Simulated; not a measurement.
# ZrO2 (P2_1/c): Na_i (void), q = 0, part 2 of 2

Aim: the structure, spin and electronic states of Na_i (void) in ZrO2 (P2_1/c) with charge 0. The model is a cell of 96 host atoms with 1 Na put in.

Plane-wave PAW DFT, r2SCAN; relaxation and single points of a defect supercell.

So far: The starting structure; Relaxing the atoms, r2SCAN.

### 3. Levels and charges at this geometry

Level of this step: plane-wave PAW DFT, r2SCAN; single point of a neutral defect supercell on the structure relaxed with r2SCAN; PAW set soft_1.

Defect states can disperse in a cell of this size, so the energy is taken again at a 2×2×2 shifted mesh, on the relaxed structure. This run also reports how far each state near the gap is spread, and the spin density at the nuclei.

The sampling is now a 2×2×2 shifted mesh.

Contents of q0_M1.point/input.yaml:

```yaml
crystal:
  checkpoint: "../q0_M1.relax.run"
  host: checkpoint
basis:
  ecutwfc: 500
  xc_grid: 2
hamiltonian:
  xc: r2scan
  pseudopotentials: { kind: paw, paw: { folder: soft_1 } }
kpoints:
  mp_grid: { grid: [2, 2, 2], shift: [0.5, 0.5, 0.5] }
magnetization:
  spin_polarized: true
  initial_magnetization: 1
  spin_locking: { lock_magnetization: hard }
scf:
  occupations: { method: fermi_dirac, width: 0.01 }
  max_iter: 100
output:
  forces: true
  eigenvalues: true
  charged_corrections:
    epsilon: [[5.41, 0.0, 0.17], [0.0, 5.46, 0.0], [0.17, 0.0, 5.06]]
    static_epsilon: [[24.57, 0.0, 1.56], [0.0, 22.75, 0.0], [1.56, 0.0, 17.9]]
    defect_position: [0.042245, 0.490765, 0.254874]
  eigenstates: { localisation: true }
  populations: true
  efg: {}
  band_densities: [{ bands: [v1, v1] }, { bands: [c1, c1] }]
  write_density: true
  write_potential: true
  volumetric_format: npy
checkpoint:
  read: "../q0_M1.relax.run"
  write: "../q0_M1.point.run"
  compress: false
  write_wavefunctions: false
  write_every: 100000
```

Started as:

```bash
dft run input.yaml --threads 4 --pin off --max-ram 15073MiB --backend cpu --events-out ev --progress --plain --runs-dir out
```

Numbers of over 12 decimals in the logs are rounded to 6 here.

The program printed:

```text
[...]
crystal.checkpoint: the structure is that of <dir>, a `relax` run, at its step 6: its result, under r2scan at a charge of 0 e; 97 atoms read, 0 with a starting moment; crystal.structure_sha256 for this input is
Zr: output.efg is read without spin–orbit coupling, which moves field gradients at and beside such atoms by some per cent and up to a factor of two; PAW files take it under magnetization.noncollinear and magnetization.spin_orbit
[...]
Crystal: 97 atoms, lattice volume = 1132.759 Å³
Basis set: ecut = 500 eV, 28759 PW (Γ), exchange–correlation on 160×160×160 points (8 copies of the dense FFT grid, shifted against one another)
Bands: 486, of which v1, the nominal top of the filled ones, is band 389 counted from 1 (388 counted from 0)
Symmetry: 1 space group operations
[...]
k-points: 4 of 8 (time reversal used)
[...]
Stability of the state it starts from, as read at its close in the collinear treatment: not read, because the mixer in use, unlike msr1, does not test its closes by its own steps (another_mixer); its run was given moments
Starting moments: Σ|m| = 1 μB on 97 of 97 sites; this step starts from the density that it was given
[...]
SCF iter  11: F=-172309.991504 eV  HF=-172309.991504 eV  |F-HF|=4.13e-9  |Δ(HF+E_count)|=   1.97e-8  Δρ=8.61e-7 (↑8.61e-7 ↓7.03e-7)  dr2=2.71e-8  dr2_τ=3.38e-10  dr2_m=6.09e-10  M=1.000 μB ∫|m|=1.103 μB  ethr=1.29e-11  ⟨swp⟩=9.9  Hψ=21506  notcnv=0
SCF 1 converged in 11 iterations: F = -172309.991504 eV  dr2 = 2.71e-8
[...]
this state was not tested for a lower state beside it, because the mixer in use, unlike msr1, does not test its closes by its own steps (another_mixer; see scf.mixing.algorithm and scf.lower_state_search)
SCF converged after 11 iterations
Magnetization: 1.0000 μB (389.0000 up, 388.0000 down)
Absolute magnetization: 1.1098 μB (∫|ρ↑−ρ↓|, with the PAW one-centre terms)
[...]
Per-site moments (μB) at R_I (Å): [(0.014361, 0.841809), (0.011659, 0.848279), (0.022029, 0.835115), [... 94 left out ...]
Free energy (F): -172309.991504 eV
[...]
Internal energy: -172309.991107 eV  (E = F + TS)
E sigma→0 (E₀):  -172309.991306 eV
Entropy (-TS):   -0.000397 eV (-0.004 meV/atom)
Fermi energy:    14.376093 (↑ 14.404239, ↓ 12.220119) eV
[...]
--- Forces (eV/Å), atoms counted from 1 ---
  atom   1  Zr    -0.01356844     0.01901614     0.00729318
  atom   2  Zr    -0.02836751     0.03020148     0.00057389
  [... 5 atoms left out ...]
  atom   8  O     -0.02160246     0.00529073     0.00811676
  [... 18 atoms left out ...]
  atom  27  Zr     0.01809805    -0.00733153    -0.00157423
  atom  28  Zr     0.00470175    -0.05915119     0.00777998
  atom  29  O     -0.02306457     0.00373777    -0.01126844
  atom  30  O      0.01956494    -0.01226195     0.00214242
  [... 2 atoms left out ...]
  atom  33  O      0.01671556     0.00227119    -0.00760504
  [... 15 atoms left out ...]
  atom  49  Zr    -0.02783732     0.06496951    -0.00386369
  [... 9 atoms left out ...]
  atom  59  O     -0.00868312    -0.00372866    -0.00291731
  atom  60  O      0.02048314    -0.01327038     0.00605016
  [... 36 atoms left out ...]
  atom  97  Na     0.00294424     0.00865242    -0.00204038
  max |Σ_I F_I| component: 1.08e-3 eV/Å
--- PAW observables at the nuclei: V_zz in 10²¹ V/m², potentials from the cell's mean, atoms counted from 1 ---
  [... 14 lines on atoms farther from the defect left out ...]
  atom   8  O  V_zz =    -1.381026   η = 0.9967   by run symmetry: allowed
            electrostatic potential = -627.561424 V   contact ρ = 2154.943195 e/Å³   contact ρ_s (e/Å³): all electrons +0.000062, valence +0.002608
  [... 36 lines on atoms farther from the defect left out ...]
  atom  27  Zr V_zz =    +5.094294   η = 0.6622   by run symmetry: allowed
[...]
atom  28  Zr V_zz =    +2.877476   η = 0.3501   by run symmetry: allowed
[...]
atom  29  O  V_zz =    +2.185661   η = 0.5736   by run symmetry: allowed
[...]
atom  30  O  V_zz =    +1.675212   η = 0.6109   by run symmetry: allowed
[...]
atom  33  O  V_zz =    +1.504214   η = 0.1935   by run symmetry: allowed
[...]
atom  49  Zr V_zz =    +6.031924   η = 0.6426   by run symmetry: allowed
[...]
atom  59  O  V_zz =    +1.850776   η = 0.6737   by run symmetry: allowed
[...]
atom  60  O  V_zz =    +1.907709   η = 0.8022   by run symmetry: allowed
[...]
atom  97  Na V_zz =    -2.302234   η = 0.7756   by run symmetry: allowed
[...]
--- Band table (eV; the first three rows and the last of 8) ---
[...]
[... further k-points left out ...]
--- Löwdin populations: 97 sites ---
  site symbol       q [e]    m [muB]
     0     Zr     10.4729     0.0365
     1     Zr     10.4574     0.0300
  [... 5 atoms left out ...]
     7      O      6.8075     0.0011
  [... 18 atoms left out ...]
    26     Zr     10.4763     0.0448
    27     Zr     10.5534     0.0770
    28      O      6.7822    -0.0024
    29      O      6.7637    -0.0025
  [... 2 atoms left out ...]
    32      O      6.7668     0.0019
  [... 15 atoms left out ...]
    48     Zr     10.5249     0.0834
  [... 9 atoms left out ...]
    58      O      6.7854    -0.0036
    59      O      6.7698    -0.0029
  [... 36 atoms left out ...]
    96     Na      8.2538     0.0006
  spilling = 0.004138 (of n_electrons = 777.000000)
--- Band densities, each state counted as filled ---
  window                                       electrons  max residual (eV)  cut levels
  bands: [v1, v1]                    1.000000 + 1.000000             1.0e-4           0
  bands: [c1, c1]                    1.000000 + 1.000000             9.4e-5           0
```

It took 16 min on 4 threads of Arm Neoverse V1, shared host; peak memory 12 GiB.

Reading the cycles: dr2 is the Hartree energy of the density residual (eV), the measure of convergence; HF is the Harris–Foulkes estimate of the energy, which meets the free energy F at convergence.

Under r2SCAN at a 2×2×2 shifted mesh the largest force component on this structure is 0.07 eV/Å.

From eigenstates.tsv, first k-point; energies on the run's zero. The participation number counts the atoms that a state is spread over, of 97; bands count from 0.

| spin | band | energy (eV) | occupation | participation | largest share on | share |
| --- | --- | --- | --- | --- | --- | --- |
| down | 382 | 9.706 | 1.00 | 50.7 | O6 | 0.04 |
| down | 383 | 9.731 | 1.00 | 42.1 | O30 | 0.07 |
| down | 384 | 9.808 | 1.00 | 63.5 | O30 | 0.03 |
| down | 385 | 9.841 | 1.00 | 43.0 | O60 | 0.04 |
| down | 386 | 9.999 | 1.00 | 26.8 | O54 | 0.05 |
| down | 387 | 10.028 | 1.00 | 27.0 | O84 | 0.06 |
| down | 388 | 14.419 | 0.00 | 59.5 | Zr49 | 0.04 |
| down | 389 | 14.530 | 0.00 | 61.4 | Zr28 | 0.04 |
| down | 390 | 14.645 | 0.00 | 59.7 | Zr49 | 0.04 |
| down | 391 | 14.715 | 0.00 | 36.4 | Zr28 | 0.12 |
| down | 392 | 14.762 | 0.00 | 43.1 | Zr49 | 0.07 |
| up | 383 | 9.731 | 1.00 | 42.1 | O30 | 0.07 |
| up | 384 | 9.808 | 1.00 | 63.5 | O30 | 0.03 |
| up | 385 | 9.842 | 1.00 | 43.0 | O60 | 0.04 |
| up | 386 | 10.000 | 1.00 | 26.8 | O54 | 0.05 |
| up | 387 | 10.029 | 1.00 | 26.9 | O84 | 0.06 |
| up | 388 | 14.340 | 1.00 | 49.8 | Zr49 | 0.06 |
| up | 389 | 14.465 | 0.00 | 53.0 | Zr28 | 0.06 |
| up | 390 | 14.593 | 0.00 | 56.4 | Zr49 | 0.05 |
| up | 391 | 14.651 | 0.00 | 36.3 | Zr28 | 0.11 |
| up | 392 | 14.713 | 0.00 | 45.4 | Zr49 | 0.07 |
| up | 393 | 14.725 | 0.00 | 48.5 | Zr28 | 0.06 |

Under r2SCAN at the first k-point of a 2×2×2 shifted mesh, the highest filled state is spin up, spread over 50 of 97 atoms, and the lowest empty one, 0.08 eV above it, is spin down, spread over 60 of 97 atoms.

Valence electrons by atom (Löwdin), nearest atoms first, with the excess over far atoms of the same element, which can also hold differences between inequivalent host sites (the log counts sites from 0):

| atom | distance from the centre (Å) | electrons | excess |
| --- | --- | --- | --- |
| Na97 | 0.28 | 8.254 | - |
| O30 | 2.02 | 6.764 | 0.041 |
| O60 | 2.03 | 6.770 | 0.047 |
| O29 | 2.16 | 6.782 | 0.060 |
| O59 | 2.19 | 6.785 | 0.063 |
| O8 | 2.27 | 6.808 | 0.085 |
| Zr28 | 2.30 | 10.553 | 0.097 |
| O33 | 2.75 | 6.767 | 0.044 |

The atoms' spheres hold 0.43 of the 1 μB, none over 0.04 μB.

Contact couplings A = (2/3) μ0 ge μB gN μN ρs / (2S h), for each element's most abundant magnetic isotope:

| atom | isotope | distance from the centre (Å) | contact spin density (e/Å³) | A (MHz) |
| --- | --- | --- | --- | --- |
| Zr49 | 91Zr | 2.77 | -0.245 | 15.2 |
| Zr28 | 91Zr | 2.30 | -0.217 | 13.4 |
| Zr3 | 91Zr | 3.12 | -0.127 | 7.9 |
| Zr76 | 91Zr | 4.21 | -0.103 | 6.4 |
| Zr26 | 91Zr | 4.72 | -0.0925 | 5.7 |
| Zr50 | 91Zr | 3.08 | -0.0861 | 5.3 |
| Zr51 | 91Zr | 5.25 | -0.0850 | 5.3 |
| Zr1 | 91Zr | 3.40 | -0.0831 | 5.1 |
| Zr73 | 91Zr | 5.71 | -0.0783 | 4.8 |
| Zr27 | 91Zr | 2.88 | -0.0754 | 4.7 |

Spin density in the ac plane at fractional y = 0.491, through the centre, with atoms of Zr and Na within 0.45 Å of it.

Ten even steps from '0' (-0.04 × 1e-2 e/Å³) to '9' (2.86 × 1e-2 e/Å³), each cell a mean:
```
00000000000000000000000000000
00000000110011000000001210011
00000001341021000000002310111
00000001210000000000001100100
00000000000000000000000000000
00000000000000000000000000000
00000000000000000000000000000
00000000000000000000000000000
00000010000000000000210000000
00000110000000000000210000000
00000000000000000000000000000
00000000000000000000000110000
00000000121000000000013530000
00000001352000000000027931221
00000001231111000000125412642
00000000000221000000011003531
00000000000110000000000001210
00000000000000000000000000100
00000000000000000000000000000
00000000000000000100000000000
00100011100000001000110000000
01014143100000000011321000000
00023142100000000001210000000
00000010000000000000000000000
```
Columns run along a (10.3 Å), rows up along c (10.7 Å). Atoms in or near the plane, at fractional coordinates: Zr at (0.36, 0.39), Zr at (0.37, 0.89), Zr at (0.15, 0.09), Zr at (0.14, 0.60), Zr at (0.85, 0.41), Zr at (0.86, 0.90), Zr at (0.64, 0.11), Zr at (0.64, 0.61), Na at (0.05, 0.28).

Valence density in the ac plane at fractional y = 0.491, through the centre, with atoms of Zr and Na within 0.45 Å of it. It is the smooth field of the valence electrons, not physical close to the nuclei.

Values in units of 1e0 e/Å³, 13 rows by 16 columns, each cell a mean:
```
0.3 0.2 0.1 0.2 0.3 1.6 2.0 0.5 0.3 0.2 0.1 0.1 0.4 2.1 2.3 0.5
0.2 0.1 0.1 0.1 0.7 3.6 3.5 0.8 0.3 0.1 0.1 0.1 0.9 3.6 3.1 0.6
0.0 0.0 0.0 0.1 0.3 0.9 0.6 0.1 0.1 0.0 0.1 0.1 0.3 0.6 0.4 0.1
0.0 0.1 0.2 0.2 0.2 0.1 0.0 0.0 0.0 0.1 0.3 0.3 0.1 0.1 0.0 0.0
0.3 1.5 2.9 1.1 0.1 0.0 0.1 0.3 0.3 1.7 3.2 1.2 0.1 0.0 0.1 0.3
0.5 2.0 3.0 0.9 0.1 0.1 0.3 0.8 0.5 1.9 2.8 0.8 0.1 0.1 0.3 0.7
0.2 0.3 0.3 0.2 0.2 0.4 0.7 0.3 0.2 0.3 0.2 0.2 0.3 1.0 0.9 0.3
0.3 0.1 0.1 0.1 0.7 3.3 3.5 0.8 0.4 0.2 0.1 0.1 1.4 3.9 3.0 0.4
1.7 2.6 0.1 0.1 0.6 2.4 1.9 0.3 0.1 0.1 0.0 0.1 0.7 2.0 1.0 0.2
7.6 7.8 0.3 0.2 0.2 0.2 0.1 0.0 0.0 0.0 0.1 0.2 0.2 0.1 0.1 0.2
0.3 0.3 0.5 0.4 0.1 0.1 0.0 0.1 0.1 0.5 1.3 0.6 0.1 0.0 0.0 0.1
0.5 1.4 3.5 1.9 0.2 0.1 0.2 0.6 0.5 2.3 4.0 1.5 0.1 0.1 0.2 0.6
0.3 1.0 2.1 0.9 0.2 0.1 0.3 0.5 0.3 0.8 1.2 0.4 0.1 0.1 0.3 0.5
```
Columns run along a (10.3 Å), rows up along c (10.7 Å). Atoms in or near the plane, at fractional coordinates: Zr at (0.36, 0.39), Zr at (0.37, 0.89), Zr at (0.15, 0.09), Zr at (0.14, 0.60), Zr at (0.85, 0.41), Zr at (0.86, 0.90), Zr at (0.64, 0.11), Zr at (0.64, 0.61), Na at (0.05, 0.28).

Electrostatic potential energy in the ac plane at fractional y = 0.491, through the centre, with atoms of Zr and Na within 0.45 Å of it. With pseudopotentials it is smooth inside the atoms' cores, unlike the true potential.

Ten even steps from '_' (-48 eV) to '@' (17 eV), each cell a mean:
```
@@@@@@%%%%%%@@@@%%##++==**%%@@@@@@@@@@@@@@@@%%##==--==**%%
@@@@@@@@@@@@@@%%**::____::**%%@@@@@@@@@@@@@@##--______==##
@@@@@@@@@@@@@@%%==______..++%%@@@@@@@@@@@@%%**::______==%%
@@@@@@@@@@@@@@%%++..__..--##@@@@@@@@@@@@@@%%##--....--**@@
@@@@@@@@@@@@@@@@%%**++**##@@@@@@@@@@@@@@@@@@%%##****##%%@@
@@@@@@@@@@@@@@@@@@%%%%%%@@@@@@@@@@@@@@@@@@@@@@@@@@@@@@@@@@
@@@@@@%%%%%%@@@@@@@@@@@@@@@@@@@@@@%%%%%%%%@@@@@@@@@@@@@@@@
@@%%##++==++##%%@@@@@@@@@@@@@@@@%%**====**%%@@@@@@@@@@@@@@
@@##==..__..++%%@@@@@@@@@@@@@@%%++..____--**%%@@@@@@@@@@@@
%%**::____..++%%@@@@@@@@@@@@@@%%==..____--##%%@@@@@@@@@@@@
%%##==::::==##%%@@@@@@@@@@@@@@%%**--::--**%%@@@@@@@@@@@@@@
@@%%##**##%%@@@@@@@@%%%%%%@@@@@@%%######%%@@@@%%%%##%%%%@@
@@@@@@@@@@@@@@@@%%**====++%%@@@@@@@@@@@@@@@@%%++::::==##%%
@@@@@@@@@@@@@@%%**::____::**%%@@@@@@@@@@@@%%++..____..++%%
@@@@@@@@@@@@@@##==______..**%%@@@@@@@@@@@@%%==______::**%%
%%####%%@@@@@@%%++..__..==##@@@@@@@@@@@@@@%%**--::::++%%%%
==____==%%@@@@%%%%**++**%%@@@@@@@@@@@@@@@@@@%%######%%%%%%
::____++%%@@@@@@@@@@%%@@@@@@@@@@@@@@@@@@@@@@@@@@@@@@@@@@%%
**==++##%%%%@@@@@@@@@@@@@@@@@@@@@@%%%%%%%%@@@@@@@@@@@@@@%%
@@%%%%######%%%%@@@@@@@@@@@@@@@@%%**====**%%@@@@@@@@@@@@@@
@@%%##==::::==##%%@@@@@@@@@@@@%%**::____::**%%@@@@@@@@@@@@
@@%%++..____--##%%@@@@@@@@@@@@%%++..____::**%%@@@@@@@@@@@@
@@%%++..__..==##@@@@@@@@@@@@@@%%**--::--++%%@@@@@@@@@@@@@@
@@%%##++==**##%%@@@@%%%%%%@@@@@@%%######%%@@@@@@%%%%%%%%@@
```
Columns run along a (10.3 Å; values clipped at the 3rd and 97th percentile), rows up along c (10.7 Å). Atoms in or near the plane, at fractional coordinates: Zr at (0.36, 0.39), Zr at (0.37, 0.89), Zr at (0.15, 0.09), Zr at (0.14, 0.60), Zr at (0.85, 0.41), Zr at (0.86, 0.90), Zr at (0.64, 0.11), Zr at (0.64, 0.61), Na at (0.05, 0.28).

From the caveats of place-levels on the r2SCAN run of this state at a 2×2×2 shifted mesh, each cut to its opening words:

- charge 0 (1 μB): its displacements don't fall off away from the defect: farther atoms stand 0.023 Å off the host's places
- charge 0 (1 μB): its moments are held at its close (magnetization.spin_locking), by a field of 0.004 eV a Bohr magneton, and its energy and levels are of the state that this [...]
- charge 0 (1 μB): flagged: stability check not made

### 4. What came out

* charge: 0
* total moment: 1.00 μB, locked in the input
* energy gained in the first finished relaxation of this state as set up: 4.18 eV, from the start as set up
* largest displacement from the places given at the start: 0.28 Å
* neighbours of Na97: O 2.05, O 2.05, O 2.17, O 2.23, O 2.24, Zr 2.46 Å
* highest filled state at the first k-point: spin up, spread over 50 of 97 atoms
* lowest empty state at the first k-point: 0.08 eV above it, spin down, spread over 60 of 97 atoms

In words: At charge 0 the cell relaxes by 4.18 eV from its start (a figure that depends in part on that start) in its first finished relaxation; after the last one (r2SCAN) atoms stand up to 0.28 Å from the places given at the start; at the first k-point the highest filled state is spread over 50 of 97 atoms and the lowest empty one lies 0.08 eV above it. place-levels (r2SCAN) holds charge 0 at 1 μB, and puts (+1/0) at 4.15 eV above the valence top, with a gap of 4.16 eV. The energy fell by 4.180 eV from the randomly displaced start; against the sites as typed, Na97 ends farthest off, by 0.28 Å, once the mean shift is taken out. Under r2SCAN the spin or a carrier reads as spread out; as far as it is, those hyperfine couplings shrink as the cell grows and aren't those of a centre alone. Keep in mind: r2SCAN makes the gap too small and tends to spread out bound carriers.

[Logs are printed without paths, hosts, clocks, repeated set-up lines and the standing remarks that a program may print on its own settings, such as how far it seeks lower states.]

[Hosts, paths, dates, database ids (printed as entryN), source tags and the programs' standing remarks are cut or masked in the printed files.]

[A defect's name tells the site on which it was built; relaxed atoms can leave that site.]

[For some hosts the program warned that the k-mesh of the response run may be too coarse for force constants and the static dielectric constant; such warnings are not shown here.]
